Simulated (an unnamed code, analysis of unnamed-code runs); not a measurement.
## Cr_P (−2) in a 64-atom cell of KPF6 (R-3)

Aim: the structure, spin and electronic states of Cr_P in KPF6 (R-3) with charge −2. The model is a cell of 64 host atoms with 1 P taken out and 1 Cr put in.

Program: the unnamed code. Level of theory: plane-wave PAW DFT, PBEsol; relaxation and single points of a defect supercell at fixed charge in a uniform background. Results are calculated unless marked as measured.

In doubt: warnings of the run leave room for a lower electronic state, so energies may not be the lowest and differences between runs may mislead.

### 1. The starting structure

The cell holds 64 atoms: 8 K, 7 P, 48 F and 1 Cr. Its edges and angles: a = 9.659 Å, b = 9.659 Å, c = 9.659 Å, α = 98.2°, β = 98.2°, γ = 98.2°. It derives from KPF6 (space group R-3). Nearest the centre at fractional (0.500, 0.500, 0.500): Cr58 at 0.00 Å, F52 at 1.63 Å, F32 at 1.63 Å, F43 at 1.63 Å, F37 at 1.63 Å, F14 at 1.63 Å, F23 at 1.63 Å, K57 at 3.54 Å. The cell carries charge −2.

Known beforehand: the electronic dielectric constant, (1.89, 1.89, 1.92), and the static one, (7.50, 7.50, 5.15), from a response run on this crystal (DFPT, PBEsol) at that run's own cell.

The cell's shortest repeat is 9.7 Å.

The total moment is held at 1 μB.

### 2. Relaxing the atoms, PBEsol

Random displacements of about 0.05 Å break the site symmetry at the start, so that the relaxation can reach a distorted minimum if there is one. Forces are taken at the zone centre alone. The cell holds 2 electrons more than the neutral one, with a uniform background that keeps it neutral on the whole. The electron count is odd, so at least one spin is unpaired; this run locks the moment at 1 μB.

qm2_M1.relax_smeared/input.yaml

```yaml
crystal:
  lattice:
    - [7.29980808, 4.21454616, 4.71586217]
    - [-7.29980808, 4.21454616, 4.71586217]
    - [0.0, -8.42909232, 4.71586217]
  atoms:
    - { symbol: K, position: [0.25, 0.25, 0.25] }
    - { symbol: P, position: [0.0, 0.0, 0.0] }
    - { symbol: F, position: [0.12443207, 0.46241874, 0.11366522] }
    - { symbol: F, position: [0.11366522, 0.12443207, 0.46241874] }
    - { symbol: F, position: [0.03758126, 0.38633478, 0.37556793] }
    - { symbol: F, position: [0.38633478, 0.37556793, 0.03758126] }
    - { symbol: F, position: [0.37556793, 0.03758126, 0.38633478] }
    - { symbol: F, position: [0.46241874, 0.11366522, 0.12443207] }
    - { symbol: K, position: [0.25, 0.25, 0.75] }
    - { symbol: P, position: [0.0, 0.0, 0.5] }
    - { symbol: F, position: [0.12443207, 0.46241874, 0.61366522] }
    - { symbol: F, position: [0.11366522, 0.12443207, 0.96241874] }
    - { symbol: F, position: [0.03758126, 0.38633478, 0.87556793] }
    - { symbol: F, position: [0.38633478, 0.37556793, 0.53758126] }
    - { symbol: F, position: [0.37556793, 0.03758126, 0.88633478] }
    - { symbol: F, position: [0.46241874, 0.11366522, 0.62443207] }
    - { symbol: K, position: [0.25, 0.75, 0.25] }
    - { symbol: P, position: [0.0, 0.5, 0.0] }
    - { symbol: F, position: [0.12443207, 0.96241874, 0.11366522] }
    - { symbol: F, position: [0.11366522, 0.62443207, 0.46241874] }
    - { symbol: F, position: [0.03758126, 0.88633478, 0.37556793] }
    - { symbol: F, position: [0.38633478, 0.87556793, 0.03758126] }
    - { symbol: F, position: [0.37556793, 0.53758126, 0.38633478] }
    - { symbol: F, position: [0.46241874, 0.61366522, 0.12443207] }
    - { symbol: K, position: [0.25, 0.75, 0.75] }
    - { symbol: P, position: [0.0, 0.5, 0.5] }
    - { symbol: F, position: [0.12443207, 0.96241874, 0.61366522] }
    - { symbol: F, position: [0.11366522, 0.62443207, 0.96241874] }
    - { symbol: F, position: [0.03758126, 0.88633478, 0.87556793] }
    - { symbol: F, position: [0.38633478, 0.87556793, 0.53758126] }
    - { symbol: F, position: [0.37556793, 0.53758126, 0.88633478] }
    - { symbol: F, position: [0.46241874, 0.61366522, 0.62443207] }
    - { symbol: K, position: [0.75, 0.25, 0.25] }
    - { symbol: P, position: [0.5, 0.0, 0.0] }
    - { symbol: F, position: [0.62443207, 0.46241874, 0.11366522] }
    - { symbol: F, position: [0.61366522, 0.12443207, 0.46241874] }
    - { symbol: F, position: [0.53758126, 0.38633478, 0.37556793] }
    - { symbol: F, position: [0.88633478, 0.37556793, 0.03758126] }
    - { symbol: F, position: [0.87556793, 0.03758126, 0.38633478] }
    - { symbol: F, position: [0.96241874, 0.11366522, 0.12443207] }
    - { symbol: K, position: [0.75, 0.25, 0.75] }
    - { symbol: P, position: [0.5, 0.0, 0.5] }
    - { symbol: F, position: [0.62443207, 0.46241874, 0.61366522] }
    - { symbol: F, position: [0.61366522, 0.12443207, 0.96241874] }
    - { symbol: F, position: [0.53758126, 0.38633478, 0.87556793] }
    - { symbol: F, position: [0.88633478, 0.37556793, 0.53758126] }
    - { symbol: F, position: [0.87556793, 0.03758126, 0.88633478] }
    - { symbol: F, position: [0.96241874, 0.11366522, 0.62443207] }
    - { symbol: K, position: [0.75, 0.75, 0.25] }
    - { symbol: P, position: [0.5, 0.5, 0.0] }
    - { symbol: F, position: [0.62443207, 0.96241874, 0.11366522] }
    - { symbol: F, position: [0.61366522, 0.62443207, 0.46241874] }
    - { symbol: F, position: [0.53758126, 0.88633478, 0.37556793] }
    - { symbol: F, position: [0.88633478, 0.87556793, 0.03758126] }
    - { symbol: F, position: [0.87556793, 0.53758126, 0.38633478] }
    - { symbol: F, position: [0.96241874, 0.61366522, 0.12443207] }
    - { symbol: K, position: [0.75, 0.75, 0.75] }
    - { symbol: Cr, position: [0.5, 0.5, 0.5], spin: 1.0 }
    - { symbol: F, position: [0.62443207, 0.96241874, 0.61366522] }
    - { symbol: F, position: [0.61366522, 0.62443207, 0.96241874] }
    - { symbol: F, position: [0.53758126, 0.88633478, 0.87556793] }
    - { symbol: F, position: [0.88633478, 0.87556793, 0.53758126] }
    - { symbol: F, position: [0.87556793, 0.53758126, 0.88633478] }
    - { symbol: F, position: [0.96241874, 0.61366522, 0.62443207] }
  host:
    repeats: [2, 2, 2]
    atoms:
      - { symbol: K, position: [0.5, 0.5, 0.5] }
      - { symbol: P, position: [0.0, 0.0, 0.0] }
      # ... 6 more atoms of the perfect host
total_charge: -2
basis:
  ecutwfc: 420
  xc_grid: 2
hamiltonian:
  xc: pbesol
  pseudopotentials: { kind: paw, paw: { folder: soft_1 }, xc_functional: pbe }
kpoints:
  mp_grid: { grid: [1, 1, 1] }
magnetization:
  spin_polarized: true
  initial_magnetization: 1
  spin_locking: { lock_magnetization: hard }
scf:
  occupations: { method: fermi_dirac, width: 0.01 }
  max_iter: 60
output:
  forces: true
  charged_corrections:
    epsilon: [1.89, 1.89, 1.92]
    static_epsilon: [7.5, 7.5, 5.15]
    defect_position: [0.5, 0.5, 0.5]
relax:
  f_tol: 0.01
  max_steps: 80
  random_displacement: { amplitude: 0.05, seed: 430 }
checkpoint:
  write: "../qm2_M1.relax_smeared.run"
  compress: false
  write_wavefunctions: true
  write_every: 100000
```

Command:

```bash
$ dft run input.yaml --threads 4 --pin off --max-ram 11304MiB --backend cpu --events-out ev --progress --plain --runs-dir out
```

Numbers of over 12 decimals in the logs are rounded to 6 here.

Output:

```text
[... repeated set-up lines and file paths are left out, and long positions are rounded to six places ...]
Engine: dft, aarch64-unknown-linux-gnu
Pseudopotentials: kind: paw
Pseudopotential: K, paw, valence charge 9, recommended cutoff 420 eV (normal), soft_1/K.paw
Pseudopotential: P, paw, valence charge 5, recommended cutoff 420 eV (normal), soft_1/P.paw
Pseudopotential: F, paw, valence charge 7, recommended cutoff 420 eV (normal), soft_1/F.paw
Pseudopotential: Cr, paw, valence charge 14, recommended cutoff 420 eV (normal), soft_1/Cr.paw
Functional definition: PBEsol
  exchange = pbesol_x
  correlation = pbesol_c
Crystal: 64 atoms, lattice volume = 870.512 Å³
Basis set: ecut = 420 eV, 16965 PW (Γ), exchange–correlation on 144×144×144 points (8 copies of the dense FFT grid, shifted against one another)
Bands: 294, of which v1, the nominal top of the filled ones, is band 230 counted from 1 (229 counted from 0)
Symmetry: 1 space group operations
k-points: 1
Non-local potential: K, projectors of the file, l = 0: 3, l = 1: 2, l = 2: 2
Non-local potential: P, projectors of the file, l = 0: 2, l = 1: 2, l = 2: 1
Non-local potential: F, projectors of the file, l = 0: 2, l = 1: 2, l = 2: 1
Non-local potential: Cr, projectors of the file, l = 0: 3, l = 1: 2, l = 2: 3, l = 3: 1
PAW form: soft (Blöchl's): semilocal exchange-correlation on the pseudo side does not see the compensation charge
PAW frozen core: K, regenerated for the run's functional, and the local potential with it (the file was generated under x = pbe(κ = 0.804, μ = 0.219515), c = pbe(β = 0.066725))
PAW frozen core: P, regenerated for the run's functional, and the local potential with it (the file was generated under x = pbe(κ = 0.804, μ = 0.219515), c = pbe(β = 0.066725))
PAW frozen core: F, regenerated for the run's functional, and the local potential with it (the file was generated under x = pbe(κ = 0.804, μ = 0.219515), c = pbe(β = 0.066725))
PAW frozen core: Cr, regenerated for the run's functional, and the local potential with it (the file was generated under x = pbe(κ = 0.804, μ = 0.219515), c = pbe(β = 0.066725))
PAW one-centre angular grid: K, 110 points (default); XC on 64 Gauss nodes
PAW one-centre angular grid: P, 110 points (default); XC on 64 Gauss nodes
PAW one-centre angular grid: F, 110 points (default); XC on 64 Gauss nodes
PAW one-centre angular grid: Cr, 590 points (default); XC on 64 Gauss nodes
Initial density: superposition of atomic densities (chi_scale 0.1, normalization cell, long waves kept (reshape's long-wave potential 0.36 eV rms))
Starting moments: Σ|m| = 1 μB on 1 of 64 sites
Initial wavefunctions: pseudopotential atomic-orbital guess
Functional: x = pbesol(κ = 0.804, μ = 0.123457), c = pbesol(β = 0.046)
SCF iter   1: F=—  HF=-59142.457956 eV  |F-HF|=—  |Δ(HF+E_count)|=         —  Δρ=4.26e-2 (↑4.26e-2 ↓4.06e-2)  dr2=9.48e1  dr2_m=9.14e-1  M=1.000 μB ∫|m|=1.612 μB  β_m=0.30  ethr=3.10e-3  ⟨swp⟩=8.5  Hψ=3013  notcnv=0  defer=25
preconditioner: auto → Resta (q_TF=auto, 2.452 Å⁻¹)  ε∞=3.7  [insulator: Δε(μ)=0.749 eV  Ē_g=15.966 eV  σ=0.010 eV  W_gap=1.00  n_scr=212 (ndim 8)  ℏωp=26.2 eV  f_vac=0.079  D(μ)=0.00/eV (n_scr^D=0)  ε∞_Penn≈3.7]
spin=Collinear: Resta preconditioning applied to the charge; magnetization (m = ρ↑ − ρ↓) channel mixes plain (no charge-response kernel on spin).
SCF iter   2: F=—  HF=-59124.727876 eV  |F-HF|=—  |Δ(HF+E_count)|=    1.77e1  Δρ=2.69e-2 (↑2.69e-2 ↓2.61e-2)  dr2=4.59e1  dr2_m=4.64e-1  M=1.000 μB ∫|m|=1.646 μB  β_m=0.58  ethr=3.10e-3  ⟨swp⟩=4.0  Hψ=1164  notcnv=0  defer=120
SCF iter   3: F=—  HF=-59107.003155 eV  |F-HF|=—  |Δ(HF+E_count)|=    1.77e1  Δρ=1.82e-2 (↑1.22e-2 ↓1.82e-2)  dr2=9.75e0  dr2_m=3.72e-1  M=1.000 μB ∫|m|=1.607 μB  β_m=0.76  ethr=3.10e-3  ⟨swp⟩=4.0  Hψ=1158  notcnv=0  defer=119
SCF iter   4: F=—  HF=-59107.642219 eV  |F-HF|=—  |Δ(HF+E_count)|=   6.39e-1  Δρ=1.80e-2 (↑1.51e-2 ↓1.80e-2)  dr2=1.32e1  dr2_m=2.30e-1  M=1.000 μB ∫|m|=1.687 μB  β_m=0.60  ethr=2.12e-3  ⟨swp⟩=4.0  Hψ=1180  notcnv=0  defer=111
SCF iter   5: F=—  HF=-59106.094426 eV  |F-HF|=—  |Δ(HF+E_count)|=    1.55e0  Δρ=6.93e-3 (↑4.61e-3 ↓6.93e-3)  dr2=4.17e-1  dr2_m=1.88e-1  M=1.000 μB ∫|m|=2.314 μB  β_m=0.76  ethr=2.12e-3  ⟨swp⟩=4.0  Hψ=1171  notcnv=0  defer=115
SCF iter   6: F=—  HF=-59106.205237 eV  |F-HF|=—  |Δ(HF+E_count)|=   1.11e-1  Δρ=4.83e-3 (↑4.12e-3 ↓4.83e-3)  dr2=8.75e-2  dr2_m=1.32e-1  M=1.000 μB ∫|m|=2.934 μB  β_m=0.88  ethr=9.09e-5  ⟨swp⟩=3.0  Hψ=1169  notcnv=0  defer=115
SCF iter   7: F=—  HF=-59106.515918 eV  |F-HF|=—  |Δ(HF+E_count)|=         —  Δρ=1.57e-2 (↑1.57e-2 ↓2.44e-3)  dr2=6.53e-1  dr2_m=5.29e-1  M=1.000 μB ∫|m|=3.035 μB  β_m=1.00  ethr=1.91e-5  ⟨swp⟩=6.5  Hψ=1289  notcnv=0  defer=110  κ⁻¹=9.3e-4(r=5)
SCF iter   8: F=—  HF=-59106.375544 eV  |F-HF|=—  |Δ(HF+E_count)|=   1.40e-1  Δρ=9.03e-3 (↑9.03e-3 ↓3.30e-3)  dr2=4.33e-1  dr2_m=1.39e-1  M=1.000 μB ∫|m|=3.006 μB  β_m=0.88  ethr=1.09e-5  ⟨swp⟩=5.0  Hψ=1840  notcnv=0  defer=110
SCF iter   9: F=—  HF=-59106.412946 eV  |F-HF|=—  |Δ(HF+E_count)|=   3.74e-2  Δρ=6.40e-3 (↑6.40e-3 ↓4.22e-3)  dr2=4.62e-1  dr2_m=4.54e-2  M=1.000 μB ∫|m|=3.013 μB  β_m=0.70  ethr=1.09e-5  ⟨swp⟩=4.5  Hψ=1417  notcnv=0  defer=115
SCF iter  10: F=—  HF=-59106.311189 eV  |F-HF|=—  |Δ(HF+E_count)|=   1.02e-1  Δρ=2.70e-3 (↑2.70e-3 ↓7.64e-4)  dr2=3.53e-2  dr2_m=1.33e-2  M=1.000 μB ∫|m|=3.000 μB  β_m=0.85  ethr=1.09e-5  ⟨swp⟩=4.0  Hψ=1244  notcnv=0  defer=115
SCF iter  11: F=—  HF=-59106.410398 eV  |F-HF|=—  |Δ(HF+E_count)|=         —  Δρ=9.63e-3 (↑9.63e-3 ↓6.35e-4)  dr2=2.25e-1  dr2_m=1.96e-1  M=1.000 μB ∫|m|=3.025 μB  β_m=1.00  ethr=7.68e-6  ⟨swp⟩=2.5  Hψ=1155  notcnv=0  defer=115  κ⁻¹=1.4e-4(r=7)
SCF iter  12: F=—  HF=-59106.306590 eV  |F-HF|=—  |Δ(HF+E_count)|=   1.04e-1  Δρ=2.47e-3 (↑2.47e-3 ↓1.34e-3)  dr2=3.47e-2  dr2_m=1.21e-2  M=1.000 μB ∫|m|=3.020 μB  β_m=0.85  ethr=1.09e-5  ⟨swp⟩=4.0  Hψ=1309  notcnv=0  defer=115
SCF iter  13: F=—  HF=-59106.310627 eV  |F-HF|=—  |Δ(HF+E_count)|=   4.04e-3  Δρ=1.53e-3 (↑1.53e-3 ↓4.65e-4)  dr2=8.89e-3  dr2_m=4.51e-3  M=1.000 μB ∫|m|=3.008 μB  β_m=0.90  ethr=7.57e-6  ⟨swp⟩=3.5  Hψ=1143  notcnv=0  defer=115
SCF iter  14: F=—  HF=-59106.312759 eV  |F-HF|=—  |Δ(HF+E_count)|=   2.13e-3  Δρ=1.27e-3 (↑1.27e-3 ↓3.86e-4)  dr2=6.89e-3  dr2_m=3.30e-3  M=1.000 μB ∫|m|=3.004 μB  β_m=0.95  ethr=1.94e-6  ⟨swp⟩=3.0  Hψ=1175  notcnv=0  defer=115
SCF iter  15: F=—  HF=-59106.313553 eV  |F-HF|=—  |Δ(HF+E_count)|=   7.94e-4  Δρ=7.86e-4 (↑7.86e-4 ↓3.37e-4)  dr2=3.83e-3  dr2_m=1.02e-3  M=1.000 μB ∫|m|=3.006 μB  β_m=0.89  ethr=1.50e-6  ⟨swp⟩=2.5  Hψ=1108  notcnv=0  defer=115
[...]
relax step   6: F+E_penalty+E_count = -59115.38654210 eV  Δ(F+E_penalty+E_count) = -3.439e-2 eV  max|allowed force component| = 2.327e-2 eV/Å  Δτ_max = 0.0756 Å  (7 SCF iters, dr2 threshold 1.77e-5 eV, accepted)
relax step   7: F+E_penalty+E_count = -59115.38655484 eV  Δ(F+E_penalty+E_count) = -1.274e-5 eV  max|allowed force component| = 2.323e-2 eV/Å  Δτ_max = 0.0000 Å  (9 SCF iters, accepted)
relax step   8: F+E_penalty+E_count = -59115.39022298 eV  Δ(F+E_penalty+E_count) = -3.668e-3 eV  max|allowed force component| = 1.352e-2 eV/Å  Δτ_max = 0.0443 Å  (14 SCF iters, accepted)
relax step   9: F+E_penalty+E_count = -59115.39192297 eV  Δ(F+E_penalty+E_count) = -1.700e-3 eV  max|allowed force component| = 2.298e-2 eV/Å  Δτ_max = 0.0431 Å  (13 SCF iters, accepted)
relax step  10: F+E_penalty+E_count = -59115.39252855 eV  Δ(F+E_penalty+E_count) = -6.056e-4 eV  max|allowed force component| = 1.647e-2 eV/Å  Δτ_max = 0.0134 Å  (7 SCF iters, dr2 threshold 1.79e-7 eV, accepted)
relax step  11: F+E_penalty+E_count = -59115.39300221 eV  Δ(F+E_penalty+E_count) = -4.737e-4 eV  max|allowed force component| = 1.866e-2 eV/Å  Δτ_max = 0.0191 Å  (12 SCF iters, dr2 threshold 1.39e-7 eV, accepted)
relax step  12: F+E_penalty+E_count = -59115.39307680 eV  Δ(F+E_penalty+E_count) = -7.459e-5 eV  max|allowed force component| = 1.116e-2 eV/Å  Δτ_max = 0.0046 Å  (6 SCF iters, dr2 threshold 1.79e-7 eV, accepted)
SCF iter   1: F=—  HF=-59115.391225 eV  |F-HF|=—  |Δ(HF+E_count)|=         —  Δρ=1.97e-4 (↑1.94e-4 ↓1.97e-4)  dr2=3.80e-4  dr2_m=2.71e-5  M=1.000 μB ∫|m|=1.769 μB  β_m=0.65  ethr=7.08e-7  ⟨swp⟩=5.5  Hψ=1609  notcnv=0  defer=116
SCF iter   2: F=—  HF=-59115.393092 eV  |F-HF|=—  |Δ(HF+E_count)|=   1.87e-3  Δρ=6.81e-5 (↑6.71e-5 ↓6.81e-5)  dr2=3.44e-5  dr2_m=3.86e-6  M=1.000 μB ∫|m|=1.769 μB  β_m=0.58  ethr=8.27e-8  ⟨swp⟩=2.0  Hψ=873  notcnv=0  defer=116
SCF iter   3: F=—  HF=-59115.393097 eV  |F-HF|=—  |Δ(HF+E_count)|=   4.83e-6  Δρ=1.81e-5 (↑1.79e-5 ↓1.81e-5)  dr2=4.08e-6  dr2_m=2.29e-7  M=1.000 μB ∫|m|=1.769 μB  β_m=0.66  ethr=7.50e-9  ⟨swp⟩=2.0  Hψ=1047  notcnv=0  defer=116
SCF iter   4: F=—  HF=-59115.393097 eV  |F-HF|=—  |Δ(HF+E_count)|=   5.22e-7  Δρ=6.99e-6 (↑6.99e-6 ↓6.97e-6)  dr2=1.09e-6  dr2_m=1.09e-8  M=1.000 μB ∫|m|=1.769 μB  β_m=0.62  ethr=8.89e-10  ⟨swp⟩=2.5  Hψ=1048  notcnv=0  defer=116
SCF iter   5: F=—  HF=-59115.393097 eV  |F-HF|=—  |Δ(HF+E_count)|=   1.25e-7  Δρ=2.25e-6 (↑2.22e-6 ↓2.25e-6)  dr2=1.02e-7  dr2_m=8.19e-9  M=1.000 μB ∫|m|=1.769 μB  β_m=0.80  ethr=2.38e-10  ⟨swp⟩=3.0  Hψ=1082  notcnv=0  defer=116
SCF iter   6: F=-59115.393097 eV  HF=-59115.393097 eV  |F-HF|=3.16e-8  |Δ(HF+E_count)|=   5.92e-8  Δρ=1.55e-6 (↑1.55e-6 ↓1.51e-6)  dr2=4.81e-8  dr2_m=1.29e-9  M=1.000 μB ∫|m|=1.769 μB  ethr=2.18e-11  ⟨swp⟩=3.0  Hψ=1839  notcnv=0
SCF 13 converged in 6 iterations: F = -59115.393097 eV  dr2 = 4.81e-8
relax step  13: F+E_penalty+E_count = -59115.39309715 eV  Δ(F+E_penalty+E_count) = -2.035e-5 eV  max|allowed force component| = 7.046e-3 eV/Å  Δτ_max = 0.0027 Å  (6 SCF iters, accepted)
NSCF: frozen V_eff on 1 k-points
the band table was solved once a step of the walk had ended and its energy, with any forces and stress, was formed, with the checks that follow a solve (2430 applications of the Hamiltonian). They found nothing against the state; [...]
SCF converged after 6 iterations
Stability checked in part: among states of this total moment the steps that led to this state did not find it unstable. No probe was made; neither looks for a lower state of another moment (fixed_total_moment; see scf.lower_state_search)
Magnetization: 1.0000 μB (230.0000 up, 229.0000 down)
Absolute magnetization: 2.0900 μB (∫|ρ↑−ρ↓|, with the PAW one-centre terms)
Spin contamination: 1.0016 ħ² per cell (⟨S²⟩ above its minimum at these occupations)
Per-site moments (μB) at R_I (Å): [(0.000127388, 1.065866), (2.67129209915022e-7, 0.670516), (-2.1672606957042296e-5, 0.667440), [... 61 left out ...]
Free energy (F): -59115.393097 eV
Harris-Foulkes:  -59115.393097 eV  (|F-HF|=3.16e-8)
Internal energy: -59115.393097 eV  (E = F + TS)
E sigma→0 (E₀):  -59115.393097 eV
Fermi energy:    6.913552 (↑ 6.676521, ↓ 7.099321) eV
--- Per-component energies (eV) ---
  E_band       = -3712.777372
  E_kinetic    = 12423.267312
  E_local      = -40496.810047  (includes V_loc(G=0)·N_el)
  E_nonlocal   = 4548.123202
  E_hartree    = 15248.393756
  E_xc         = -5365.942157
  E_vxc        = -6632.377353  (∫ρ·V_xc dr)
  E_paw        = -20599.543891  (= ΣΔE_a)
  E_vpaw       = -4051.806161  (= ΣTr[D̂ρ^β])
  E_aug_tail   = 0.035094  (compensation charges beyond the density's cutoff)
  E_ewald      = -24876.299371
  E_core_change = 3.383003  (= ΣΔE_core)
  E_smearing   = -0.000000  (= −TS)
  E_closure    = 0.000000  (closes the sum)
  E_deformation_potential = -21.927106  (in the stress; not in F)
  Σ components = -59115.393097   (vs F -59115.393097, Δ=0.00e0)
--- Forces (eV/Å), atoms counted from 1 ---
  atom   1  K      0.00003620     0.00005092     0.00069356
  atom   2  P      0.00080184    -0.00229475     0.00704603
  [... 11 atoms left out ...]
  atom  14  F      0.00000199    -0.00066190    -0.00067240
  [... 8 atoms left out ...]
  atom  23  F     -0.00079521     0.00037947    -0.00083890
  [... 6 atoms left out ...]
  atom  30  F     -0.00000795     0.00003213     0.00002687
  [... 1 atom left out ...]
  atom  32  F      0.00033969    -0.00008547    -0.00110250
  [... 4 atoms left out ...]
  atom  37  F      0.00168266     0.00030667    -0.00155523
  [... 5 atoms left out ...]
  atom  43  F      0.00051957    -0.00057929    -0.00063041
  [... 8 atoms left out ...]
  atom  52  F      0.00004132    -0.00018272    -0.00063889
  [... 4 atoms left out ...]
  atom  57  K     -0.00031178     0.00031706     0.00008088
  atom  58  Cr    -0.00066510    -0.00016211     0.00240810
  [... 6 atoms left out ...]
  max |Σ_I F_I| component: 1.05e-4 eV/Å
--- Charged-cell corrections in eV (Makov–Payne, q = -2.000 e, ε = [7.500, 7.500, 5.150]) ---
  F (periodic)     = -59115.393097  (uncorrected; the corrections below are reported, never added to it)
  E_corr1          = +1.293571  (monopole, q²α_M/2ε̄L, of the cell on which ε is isotropic)
  F Makov-Payne    = -59114.099526  (F + E_corr1; no measured alignment; for a localised charge, not one spread in a band: unchecked)
  no potential alignment in this run, which stands beside a crystal: run the host's input off dft write-host-input, and read the two finished runs by dft place-levels (neither reads a slab, a wire or a sheet, whose cell leaves a vacuum)
--- Band table (eV) ---
  k-point 0 ↑: bands = ["-66.0111", "-38.1045", "-37.2381", "-37.1833", [... 286 left out ...] "13.3622", "13.4856", "13.4862", "13.6357"]
  k-point 0 ↓: bands = ["-65.0263", "-36.8795", "-36.8346", "-35.9326", [... 286 left out ...] "13.3627", "13.4862", "13.4874", "13.6366"]
--- Relaxed structure (13 steps of the walk, 13 accepted, 0 SCFs on fresh bases) ---
  F+E_penalty+E_count = -59115.39309715 eV   max|allowed force component| = 7.046e-3 eV/Å
  atoms:
    - { symbol: K, position: [0.272502, 0.272419, 0.272657] }
    - { symbol: P, position: [-4.161480741052322e-5, -0.000162, 0.000174] }
    [... 11 atoms left out ...]
    - { symbol: F, position: [0.370685, 0.348343, 0.540151] }
    [... 8 atoms left out ...]
    - { symbol: F, position: [0.348579, 0.540073, 0.370809] }
    [... 6 atoms left out ...]
    - { symbol: F, position: [0.389737, 0.871361, 0.534778] }
    [... 1 atom left out ...]
    - { symbol: F, position: [0.460060, 0.629291, 0.651684] }
    [... 4 atoms left out ...]
    - { symbol: F, position: [0.540150, 0.370747, 0.348553] }
    [... 5 atoms left out ...]
    - { symbol: F, position: [0.651625, 0.459946, 0.629427] }
    [... 8 atoms left out ...]
    - { symbol: F, position: [0.629530, 0.651691, 0.460099] }
    [... 4 atoms left out ...]
    - { symbol: K, position: [0.727631, 0.727531, 0.727636] }
    - { symbol: Cr, position: [0.500103, 0.500011, 0.500111] }
    [... 6 atoms left out ...]
```

Elapsed: 7 min, on 4 threads of Arm Neoverse V1, shared host; peak memory 1.9 GiB; 27 min of CPU time.

(Part 1 of 2 ends here.)

[Logs are printed without paths, hosts, clocks, repeated set-up lines and the standing remarks that a program may print on its own settings, such as how far it seeks lower states.]

[Hosts, paths, dates, database ids (printed as entryN), source tags and the programs' standing remarks are cut or masked in the printed files.]

[A defect's name tells the site on which it was built; relaxed atoms can leave that site.]

[For some hosts the program warned that the k-mesh of the response run may be too coarse for force constants and the static dielectric constant; such warnings are not shown here.]
